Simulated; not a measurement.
**Tuning the hybrid under G0W0: NaI (Fm-3m)**

Aim: G0W0 for NaI (Fm-3m) as the exact-exchange fraction of the start is raised.

Method: G0W0 on a series of starts, plane waves, PAW.

### Step 1. Starting point

Symmetry: Fm-3m, No. 225, cubic system. The conventional cell has a = 6.473 Å, b = 6.473 Å, c = 6.473 Å, α = 90.00°, β = 90.00°, γ = 90.00°. Na has 6 I at 3.24 Å nearest. Nearest to I lie 6 Na at 3.24 Å. Farther neighbours and most contacts between anions are not listed.

The cell and positions come from the Crystallography Open Database and are kept as given unless a step says otherwise. Spin-orbit coupling is left out unless a step names it.

### Step 2. Start PBE

Now the one-shot GW correction: screening in the RPA, then the self-energy of the levels asked for. This step takes PAW set soft_1 files.

This step: G0W0 on PBE, plane waves, PAW; PAW set soft_1.

Contents of input.yaml:

```yaml
crystal:
  lattice:
    - [0.0, 3.2364, 3.2364]
    - [3.2364, 0.0, 3.2364]
    - [3.2364, 3.2364, 0.0]
  atoms:
    - { symbol: Na, position: [0.0, 0.0, 0.0] }
    - { symbol: I, position: [0.5, 0.5, 0.5] }
kpoints:
  mp_grid: { grid: [6, 6, 6] }
hamiltonian:
  xc: pbe
  pseudopotentials: { kind: paw, paw: { folder: soft_1 } }
scf:
  occupations: { method: fixed }
gw:
  n_empty_bands: 282
  ecut_chi: 150.0
  qp_bands: [v2, c2]
  qp_kpoints: band_edges
  screening: { model: contour_deformation }
```

Command:

```console
$ dft run input.yaml --threads 2 --pin off --max-ram 73728MiB --backend cuda --events-out ev --progress --plain --runs-dir out --devices 1 --max-vram 13GiB
```

Numbers of over 12 decimals in the logs are rounded to 6 here.

What it wrote:

```text
GPUs: using 1 of 1 available (devices: 1).
Engine: dft, x86_64-unknown-linux-gnu
Pseudopotentials: kind: paw
Pseudopotential: Na, paw, valence charge 9, recommended cutoff 420 eV (normal), soft_1/Na.paw
Pseudopotential: I, paw, valence charge 17, recommended cutoff 420 eV (normal), soft_1/I.paw
Functional definition: PBE
  parameter kappa = 0.804
  parameter beta = 0.066725
  exchange = pbe_x(kappa = kappa, mu = beta*pi^2/3)
  correlation = pbe_c(beta = beta)
device memory: the entry about to start is reckoned to put 0.6 GiB on a device that reports 65.1 GiB free (of which the cap on the GPU budget leaves the run 13.0 GiB)
GPU FFT provider: cuFFT
GPU libraries: cuBLAS 13.8.2, cuFFT 12.4.0, cuSOLVER 12.3.4
Crystal: 2 atoms, lattice volume = 67.798 Å³
Basis set: ecut = 420 eV, 1363 PW (Γ)
Bands: 17, of which v1, the nominal top of the filled ones, is band 13 counted from 1 (12 counted from 0)
Symmetry: 48 space group operations
Space group: Fm-3m (ITA 225), of the structure as read, at distance tolerance 4.1e-5 Å
k-points: 16 of 216
Non-local potential: Na, projectors of the file, l = 0: 3, l = 1: 2, l = 2: 1
Non-local potential: I, projectors of the file, l = 0: 2, l = 1: 2, l = 2: 2, l = 3: 1
PAW form: soft (Blöchl's): semilocal exchange-correlation on the pseudo side does not see the compensation charge
PAW one-centre angular grid: Na, 110 points (default); XC on 64 Gauss nodes
PAW one-centre angular grid: I, 590 points (default); XC on 64 Gauss nodes
Initial density: superposition of atomic densities (chi_scale 0.1, normalization cell, long waves kept (reshape's long-wave potential 0.00 eV rms))
Initial wavefunctions: pseudopotential atomic-orbital guess
GPU buffer pool allocated for 32768 grid points (all kernels)
GPU transforms: local potential and band sums: pruned to the plane-wave sphere, on 30×32×32
Functional: x = pbe(κ = 0.804, μ = 0.219515), c = pbe(β = 0.066725)
SCF iter   1: F=—  HF=-9003.150382 eV  |F-HF|=—  |Δ(HF+E_count)|=         —  Δρ=6.10e-2  dr2=2.35e0  ethr=3.10e-3  ⟨swp⟩=4.5  Hψ=1288  notcnv=0  defer=26
preconditioner: auto → none  [insulator: Δε(μ)=2.478 eV  Ē_g=9.788 eV  n_scr=14 (ndim 8)  ℏωp=12.8 eV  f_vac=0.007  ε∞_Penn≈2.7]
SCF iter   2: F=—  HF=-9001.996531 eV  |F-HF|=—  |Δ(HF+E_count)|=    1.15e0  Δρ=1.18e-2  dr2=9.94e-2  ethr=3.10e-3  ⟨swp⟩=3.1  Hψ=722  notcnv=0  defer=20
SCF iter   3: F=—  HF=-9001.984668 eV  |F-HF|=—  |Δ(HF+E_count)|=   1.19e-2  Δρ=4.86e-3  dr2=1.33e-2  ethr=3.82e-4  ⟨swp⟩=2.2  Hψ=416  notcnv=0  defer=28
SCF iter   4: F=—  HF=-9001.989075 eV  |F-HF|=—  |Δ(HF+E_count)|=   4.41e-3  Δρ=1.15e-3  dr2=1.15e-3  ethr=5.10e-5  ⟨swp⟩=3.0  Hψ=542  notcnv=0  defer=28
SCF iter   5: F=—  HF=-9001.989030 eV  |F-HF|=—  |Δ(HF+E_count)|=   4.54e-5  Δρ=2.08e-4  dr2=2.01e-5  ethr=4.42e-6  ⟨swp⟩=2.0  Hψ=480  notcnv=0  defer=28
SCF iter   6: F=—  HF=-9001.989049 eV  |F-HF|=—  |Δ(HF+E_count)|=   1.91e-5  Δρ=1.52e-5  dr2=1.30e-7  ethr=7.74e-8  ⟨swp⟩=2.0  Hψ=364  notcnv=0  defer=28
SCF iter   7: F=-9001.989049 eV  HF=-9001.989049 eV  |F-HF|=2.35e-9  |Δ(HF+E_count)|=   1.94e-7  Δρ=2.54e-6  dr2=3.16e-9  ethr=3.85e-10  ⟨swp⟩=7.4  Hψ=1231  notcnv=0
SCF 1 converged in 7 iterations: F = -9001.989049 eV  dr2 = 3.16e-9
[...]
device memory: the entry about to start is reckoned to put 0.7 GiB on a device that reports 66.9 GiB free (of which the cap on the GPU budget leaves the run 13.0 GiB)
NSCF: frozen V_eff on 16 k-points, pencils in batches of 32, up to order 68
[...]
device memory: the entry about to start is reckoned to put 2.8 GiB on a device that reports 66.2 GiB free (of which the cap on the GPU budget leaves the run 13.0 GiB)
NSCF: frozen V_eff on 16 k-points
G₀W₀ screening: q 1/16
[... further progress lines ...]
device memory: the entry about to start is reckoned to put 0.3 GiB on a device that reports 62.5 GiB free (of which the cap on the GPU budget leaves the run 13.0 GiB)
NSCF: frozen V_eff on 1 k-points
device memory: the entry about to start is reckoned to put 0.3 GiB on a device that reports 63.4 GiB free (of which the cap on the GPU budget leaves the run 13.0 GiB)
NSCF: frozen V_eff on 1 k-points
SCF converged after 7 iterations
Free energy (F): -9001.989049 eV
Harris-Foulkes:  -9001.989049 eV  (|F-HF|=2.35e-9)
Internal energy: -9001.989049 eV  (E = F + TS)
E sigma→0 (E₀):  -9001.989049 eV
Fermi energy:    3.050481 eV
--- Per-component energies (eV) ---
  E_band       = -613.990180
  E_kinetic    = 272.675421
  E_local      = -3683.122903  (includes V_loc(G=0)·N_el)
  E_nonlocal   = 394.572168
  E_hartree    = 1495.155615
  E_xc         = -145.160930
  E_vxc        = -158.943319  (∫ρ·V_xc dr)
  E_paw        = -5078.255827  (= ΣΔE_a)
  E_vpaw       = -429.482527  (= ΣTr[D̂ρ^β])
  E_aug_tail   = -0.002476  (compensation charges beyond the density's cutoff)
  E_ewald      = -2257.850118
  E_smearing   = -0.000000  (= −TS)
  E_closure    = -0.000000  (closes the sum)
  Σ components = -9001.989049   (vs F -9001.989049, Δ=0.00e0)
--- Band table (eV; the first three rows and the last of 16) ---
  k-point 0: bands = [... 9 lower, -7.9670, 3.0505, 3.0505, 3.0505, 6.6941, 11.0118, 11.0118, 11.0118]
  k-point 1: bands = [... 9 lower, -7.8934, 2.3185, 2.9755, 2.9755, 7.5051, 10.5187, 11.2012, 11.2012]
  k-point 2: bands = [... 9 lower, -7.7376, 1.2912, 2.8355, 2.8355, 8.1580, 10.7761, 10.7761, 11.0564]
  k-point 15: bands = [... 9 lower, -7.5714, 1.3837, 1.9477, 2.1647, 8.4144, 9.5657, 11.6332, 11.6923]
--- G₀W₀: contour deformation, 6 samples at zero and on the imaginary axis and 3 off it, 216 q-points, 282 empty bands' worth ---
  eigenvalues of the whole cell's RPA ε∞ on this k-mesh (on a slab, of 1 + 4πα/V) = 3.0847, 3.0847, 3.0847; static W/v taken at q = 0 is 0.324180
  bands read: the sum over 295 bands ends inside a degenerate multiplet in 1 slot, whose members it reads at an even weight; the widest, k=2: bands 295 to 296 (counted from 1) at 1/2 each
  gw.qp_kpoints: band_edges: 12 of 16 stored k-points solved, in 1 pass; an edge of the gap read off the rows below is read off those points alone
    valence top: of the k-points left out ik 11 came nearest to being solved in a further pass, in band 13 (counted from 1, as in the quasiparticle table): it holds the edge there only if its correction is more favourable than any solved in that band by at least 0.502 eV; those differ by 0.081 eV
    conduction bottom: of the k-points left out ik 15 came nearest to being solved in a further pass, in band 14 (counted from 1, as in the quasiparticle table): it holds the edge there only if its correction is more favourable than any solved in that band by at least 1.682 eV; those differ by 0.191 eV
    ik  band        ε_KS         Σx   Σc(E_QP)       V_xc       Z   E_QP_lin       E_QP  E_QP is
     0    12      3.0505   -17.5104     1.4628   -14.5443  0.7932     1.5146     1.5472  root
     0    13      3.0505   -17.5104     1.4628   -14.5443  0.7932     1.5146     1.5472  root
     0    14      6.6941    -5.3530    -3.2404    -9.0715  0.8364     7.1743     7.1721  root
     0    15     11.0118    -3.7691    -3.5432    -7.8871  0.8169    11.5912    11.5866  root
     1    12      2.9755   -17.4153     1.4879   -14.4138  0.7925     1.4283     1.4619  root
     1    13      2.9755   -17.4153     1.4879   -14.4138  0.7925     1.4283     1.4619  root
     1    14      7.5051    -5.9001    -3.3125    -9.7160  0.8305     8.0111     8.0085  root
     1    15     10.5187    -3.9528    -3.5336    -8.0018  0.8163    11.0378    11.0340  root
     2    12      2.8355   -17.2567     1.5361   -14.1879  0.7911     1.2672     1.3028  root
     2    13      2.8355   -17.2567     1.5361   -14.1879  0.7911     1.2672     1.3028  root
     2    14      8.1580    -4.7239    -3.2834    -8.4801  0.8301     8.6332     8.6308  root
     2    15     10.7761    -4.3700    -3.5573    -8.5893  0.8147    11.4445    11.4381  root
     3    12      2.7698   -17.1893     1.5586   -14.0891  0.7904     1.1918     1.2283  root
     3    13      2.7698   -17.1893     1.5586   -14.0891  0.7904     1.1918     1.2283  root
[...]
10    15      9.2344    -3.9907    -3.2933    -7.7393  0.8253     9.6922     9.6898  root
    12    12      2.3073   -16.8029     1.7175   -13.5010  0.7862     0.6811     0.7230  root
    12    13      2.3073   -16.8029     1.7175   -13.5010  0.7862     0.6811     0.7230  root
    12    14      7.5514    -4.5565    -3.2071    -8.3802  0.8322     8.1720     8.1680  root
    12    15      8.6185    -3.3797    -3.1493    -6.9232  0.8311     9.0143     9.0127  root
```

Run time: 20 s. Hardware: 1 × NVIDIA H100 80GB HBM3 (shared by 6 runs) with 2 threads of AMD EPYC 7R13 (Zen 3), shared host; peak memory 1.4 GiB.

This step gave:

```
bands summed                                 : 295
RPA ε∞ on this mesh (eigenvalues)            : 3.085, 3.085, 3.085
plane waves in the screening matrix          : 283
q-points in the mesh                         : 216
G0W0 gap on the mesh                         : 5.625 eV
k of the valence top                         : 0, 0, 0
k of the conduction bottom                   : 0, 0, 0
starting gap on the mesh                     : 3.644 eV
Z at the valence top                         : 0.7932
Z at the conduction bottom                   : 0.8364
least direct G0W0 gap on the computed points : 5.625 eV
```

The gap on the mesh goes from 3.64 eV to 5.62 eV, a correction of +1.98 eV. Between the two edge states, bare exchange in place of the xc potential would open the gap by 6.68 eV, and correlation takes back 4.70 eV.

### Step 3. Start PBE with 15 % exact exchange

The share of exact exchange in the start is moved, to follow start and result together. These starts are built on PBE, whatever the semilocal base run was.

This step: G0W0 on PBE (exact-exchange fraction 0.15), plane waves, PAW; PAW set soft_1.

input.yaml: that of step 2 with these lines changed.

```diff
@@ -11,3 +11,3 @@
 hamiltonian:
-  xc: pbe
+  xc: { exchange: pbe, correlation: pbe, exx: { coeff: 0.15 } }
   pseudopotentials: { kind: paw, paw: { folder: soft_1 } }
```

What it wrote:

```text
GPUs: using 1 of 1 available (devices: 1).
[...]
davidson cushion auto → on  (no smearing: the cushion is to keep the highest requested band from converging to the state above it; pin scf.eigensolver.cushion to override)
[...]
GPU FFT provider: cuFFT
GPU libraries: cuBLAS 13.8.2, cuFFT 12.4.0, cuSOLVER 12.3.4
Crystal: 2 atoms, lattice volume = 67.798 Å³
Basis set: ecut = 420 eV, 1363 PW (Γ)
Bands: 17, of which v1, the nominal top of the filled ones, is band 13 counted from 1 (12 counted from 0)
Symmetry: 48 space group operations
[...]
k-points: 16 of 216
[...]
GPU buffer pool allocated for 32768 grid points (all kernels)
[...]
SCF iter   1: F=—  HF=-9003.108364 eV  |F-HF|=—  |Δ(HF+E_count)|=         —  Δρ=6.17e-2  dr2=2.36e0  ethr=1.00e-1  ⟨swp⟩=7.1  Hψ=890  notcnv=0
[...]
0    12      2.4130   -17.5086     1.2310   -15.1548  0.8177     1.2774     1.2902  root
     0    13      2.4130   -17.5086     1.2310   -15.1548  0.8177     1.2774     1.2902  root
     0    14      7.0661    -5.2528    -3.1120    -8.6668  0.8551     7.3687     7.3681  root
     0    15     11.4381    -3.7134    -3.3178    -7.3975  0.8395    11.8057    11.8044  root
     1    12      2.3327   -17.4156     1.2517   -15.0331  0.8171     1.1888     1.2020  root
     1    13      2.3327   -17.4156     1.2517   -15.0331  0.8171     1.1888     1.2020  root
     1    14      7.8904    -5.7115    -3.1739    -9.2037  0.8502     8.2096     8.2088  root
     1    15     10.9282    -3.8634    -3.3187    -7.4976  0.8387    11.2447    11.2436  root
[...]
12    12      1.6209   -16.8107     1.4458   -14.1806  0.8120     0.4201     0.4366  root
    12    13      1.6209   -16.8107     1.4458   -14.1806  0.8120     0.4201     0.4366  root
    12    14      7.9500    -4.4562    -3.0381    -7.9133  0.8518     8.3703     8.3689  root
    12    15      8.9484    -3.3217    -2.9791    -6.5387  0.8508     9.1867     9.1861  root
[key lines of the parts left out:]
Free energy (F): -9004.536833 eV
Fermi energy:    2.413008 eV
```

It took 52 s on 1 × NVIDIA H100 80GB HBM3 (shared by 6 runs) with 2 threads; peak memory 1.6 GiB; 60 s of CPU time.

Numbers from this step:

```
bands summed                                 : 295
RPA ε∞ on this mesh (eigenvalues)            : 2.766, 2.766, 2.766
plane waves in the screening matrix          : 283
q-points in the mesh                         : 216
G0W0 gap on the mesh                         : 6.078 eV
k of the valence top                         : 0, 0, 0
k of the conduction bottom                   : 0, 0, 0
starting gap on the mesh                     : 4.653 eV
Z at the valence top                         : 0.8177
Z at the conduction bottom                   : 0.8551
least direct G0W0 gap on the computed points : 6.078 eV
```

Against the run with 6×6×6 mesh, 282 empty bands, screening to 150 eV, PAW set soft_1 files on PBE, the gap moves by +0.45 eV, while the start moved by +1.01 eV.

### Step 4. Start PBE with 30 % exact exchange

This step: G0W0 on PBE (exact-exchange fraction 0.3), plane waves, PAW; PAW set soft_1.

input.yaml: that of step 3 with these lines changed.

```diff
@@ -11,3 +11,3 @@
 hamiltonian:
-  xc: { exchange: pbe, correlation: pbe, exx: { coeff: 0.15 } }
+  xc: { exchange: pbe, correlation: pbe, exx: { coeff: 0.3 } }
   pseudopotentials: { kind: paw, paw: { folder: soft_1 } }
```

What it wrote:

```text
GPUs: using 1 of 1 available (devices: 1).
[...]
GPU FFT provider: cuFFT
GPU libraries: cuBLAS 13.8.2, cuFFT 12.4.0, cuSOLVER 12.3.4
Crystal: 2 atoms, lattice volume = 67.798 Å³
Basis set: ecut = 420 eV, 1363 PW (Γ)
Bands: 17, of which v1, the nominal top of the filled ones, is band 13 counted from 1 (12 counted from 0)
Symmetry: 48 space group operations
[...]
k-points: 16 of 216
[...]
1    14      8.2861    -5.5442    -3.0422    -8.6923  0.8662     8.3920     8.3919  root
     1    15     11.3346    -3.7792    -3.1308    -7.0046  0.8568    11.4293    11.4292  root
[...]
12    12      0.9254   -16.8176     1.2283   -14.8697  0.8333     0.2013     0.2058  root
    12    13      0.9254   -16.8176     1.2283   -14.8697  0.8333     0.2013     0.2058  root
    12    14      8.3543    -4.3630    -2.8855    -7.4462  0.8679     8.5521     8.5518  root
    12    15      9.2782    -3.2670    -2.8265    -6.1595  0.8670     9.3442     9.3442  root
[key lines of the parts left out:]
Free energy (F): -9007.111891 eV
Fermi energy:    1.763160 eV
```

Wall time 52 s (1 × NVIDIA H100 80GB HBM3 (shared by 6 runs) with 2 threads); peak memory 1.6 GiB.

Numbers from this step:

```
bands summed                                 : 295
RPA ε∞ on this mesh (eigenvalues)            : 2.532, 2.532, 2.532
plane waves in the screening matrix          : 283
G0W0 gap on the mesh                         : 6.471 eV
k of the valence top                         : 0, 0, 0
k of the conduction bottom                   : 0, 0, 0
starting gap on the mesh                     : 5.689 eV
least direct G0W0 gap on the computed points : 6.471 eV
```

Against the run with 6×6×6 mesh, 282 empty bands, screening to 150 eV, PAW set soft_1 files on PBE with 15 % exact exchange, the gap moves by +0.39 eV, while the start moved by +1.04 eV.

### Step 5. Start PBE with 40 % exact exchange

This step: G0W0 on PBE (exact-exchange fraction 0.4), plane waves, PAW; PAW set soft_1.

input.yaml: that of step 4 with these lines changed.

```diff
@@ -11,3 +11,3 @@
 hamiltonian:
-  xc: { exchange: pbe, correlation: pbe, exx: { coeff: 0.3 } }
+  xc: { exchange: pbe, correlation: pbe, exx: { coeff: 0.4 } }
   pseudopotentials: { kind: paw, paw: { folder: soft_1 } }
```

What it wrote:

```text
GPUs: using 1 of 1 available (devices: 1).
[...]
GPU FFT provider: cuFFT
GPU libraries: cuBLAS 13.8.2, cuFFT 12.4.0, cuSOLVER 12.3.4
Crystal: 2 atoms, lattice volume = 67.798 Å³
Basis set: ecut = 420 eV, 1363 PW (Γ)
Bands: 17, of which v1, the nominal top of the filled ones, is band 13 counted from 1 (12 counted from 0)
Symmetry: 48 space group operations
[...]
k-points: 16 of 216
[...]
1    14      8.5544    -5.4422    -2.9588    -8.3526  0.8754     8.5060     8.5060  root
     1    15     11.6040    -3.7259    -3.0177    -6.6818  0.8670    11.5422    11.5422  root
[...]
12    12      0.4574   -16.8214     1.1062   -15.3334  0.8454     0.0746     0.0757  root
    12    13      0.4574   -16.8214     1.1062   -15.3334  0.8454     0.0746     0.0757  root
    12    14      8.6260    -4.3044    -2.7917    -7.1354  0.8772     8.6652     8.6652  root
    12    15      9.4980    -3.2323    -2.7331    -5.9094  0.8763     9.4420     9.4420  root
[key lines of the parts left out:]
Free energy (F): -9008.842992 eV
Fermi energy:    1.324176 eV
```

Run time: 52 s. Hardware: 1 × NVIDIA H100 80GB HBM3 (shared by 6 runs) with 2 threads; peak memory 1.6 GiB; 60 s of CPU time.

Numbers from this step:

```
bands summed                                 : 295
RPA ε∞ on this mesh (eigenvalues)            : 2.408, 2.408, 2.408
plane waves in the screening matrix          : 283
G0W0 gap on the mesh                         : 6.706 eV
k of the valence top                         : 0, 0, 0
k of the conduction bottom                   : 0, 0, 0
starting gap on the mesh                     : 6.392 eV
least direct G0W0 gap on the computed points : 6.706 eV
```

Against the run with 6×6×6 mesh, 282 empty bands, screening to 150 eV, PAW set soft_1 files on PBE with 30 % exact exchange, the gap moves by +0.24 eV, while the start moved by +0.70 eV.

### Step 6. Start PBE with 50 % exact exchange

This step: G0W0 on PBE (exact-exchange fraction 0.5), plane waves, PAW; PAW set soft_1.

input.yaml: that of step 5 with these lines changed.

```diff
@@ -11,3 +11,3 @@
 hamiltonian:
-  xc: { exchange: pbe, correlation: pbe, exx: { coeff: 0.4 } }
+  xc: { exchange: pbe, correlation: pbe, exx: { coeff: 0.5 } }
   pseudopotentials: { kind: paw, paw: { folder: soft_1 } }
```

What it wrote:

```text
GPUs: using 1 of 1 available (devices: 1).
[...]
GPU FFT provider: cuFFT
GPU libraries: cuBLAS 13.8.2, cuFFT 12.4.0, cuSOLVER 12.3.4
Crystal: 2 atoms, lattice volume = 67.798 Å³
Basis set: ecut = 420 eV, 1363 PW (Γ)
Bands: 17, of which v1, the nominal top of the filled ones, is band 13 counted from 1 (12 counted from 0)
Symmetry: 48 space group operations
[...]
k-points: 16 of 216
[...]
1    14      8.8256    -5.3464    -2.8788    -8.0142  0.8836     8.6149     8.6146  root
     1    15     11.8721    -3.6745    -2.9131    -6.3635  0.8762    11.6482    11.6479  root
[...]
12    12     -0.0138   -16.8248     0.9989   -15.8002  0.8562    -0.0395    -0.0395  root
    12    13     -0.0138   -16.8248     0.9989   -15.8002  0.8562    -0.0395    -0.0395  root
    12    14      8.8990    -4.2483    -2.7037    -6.8256  0.8854     8.7727     8.7726  root
    12    15      9.7175    -3.1988    -2.6458    -5.6616  0.8847     9.5348     9.5346  root
[key lines of the parts left out:]
Free energy (F): -9010.585132 eV
Fermi energy:    0.880826 eV
```

The job ended after 38 s (1 × NVIDIA H100 80GB HBM3 (shared by 6 runs) with 2 threads; peak memory 1.6 GiB).

Numbers from this step:

* bands summed: 295
* RPA ε∞ on this mesh (eigenvalues): 2.302, 2.302, 2.302
* plane waves in the screening matrix: 283
* G0W0 gap on the mesh: 6.924 eV
* k of the valence top: 0, 0, 0
* k of the conduction bottom: 0, 0, 0
* starting gap on the mesh: 7.103 eV
* least direct G0W0 gap on the computed points: 6.924 eV

Against the run with 6×6×6 mesh, 282 empty bands, screening to 150 eV, PAW set soft_1 files on PBE with 40 % exact exchange, the gap moves by +0.22 eV, while the start moved by +0.71 eV.

(Continued in part 2 of 2.)

[Paths, hosts, dates, memory and timing lines, banners, echoed tables and standing remarks are left out of the program output.]

[Logs are printed without paths, hosts, clocks, repeated set-up lines and the standing remarks that a program may print on its own settings, such as how far it seeks lower states.]

[Runs of the session that timed out or met a known fault of the program may be left out.]

[Cells called generated may have been cut or substituted from an entry of the Crystallography Open Database or the Materials Project.]

[Hosts, paths, dates, database ids (printed as entryN), source tags and the programs' standing remarks are cut or masked in the printed files.]
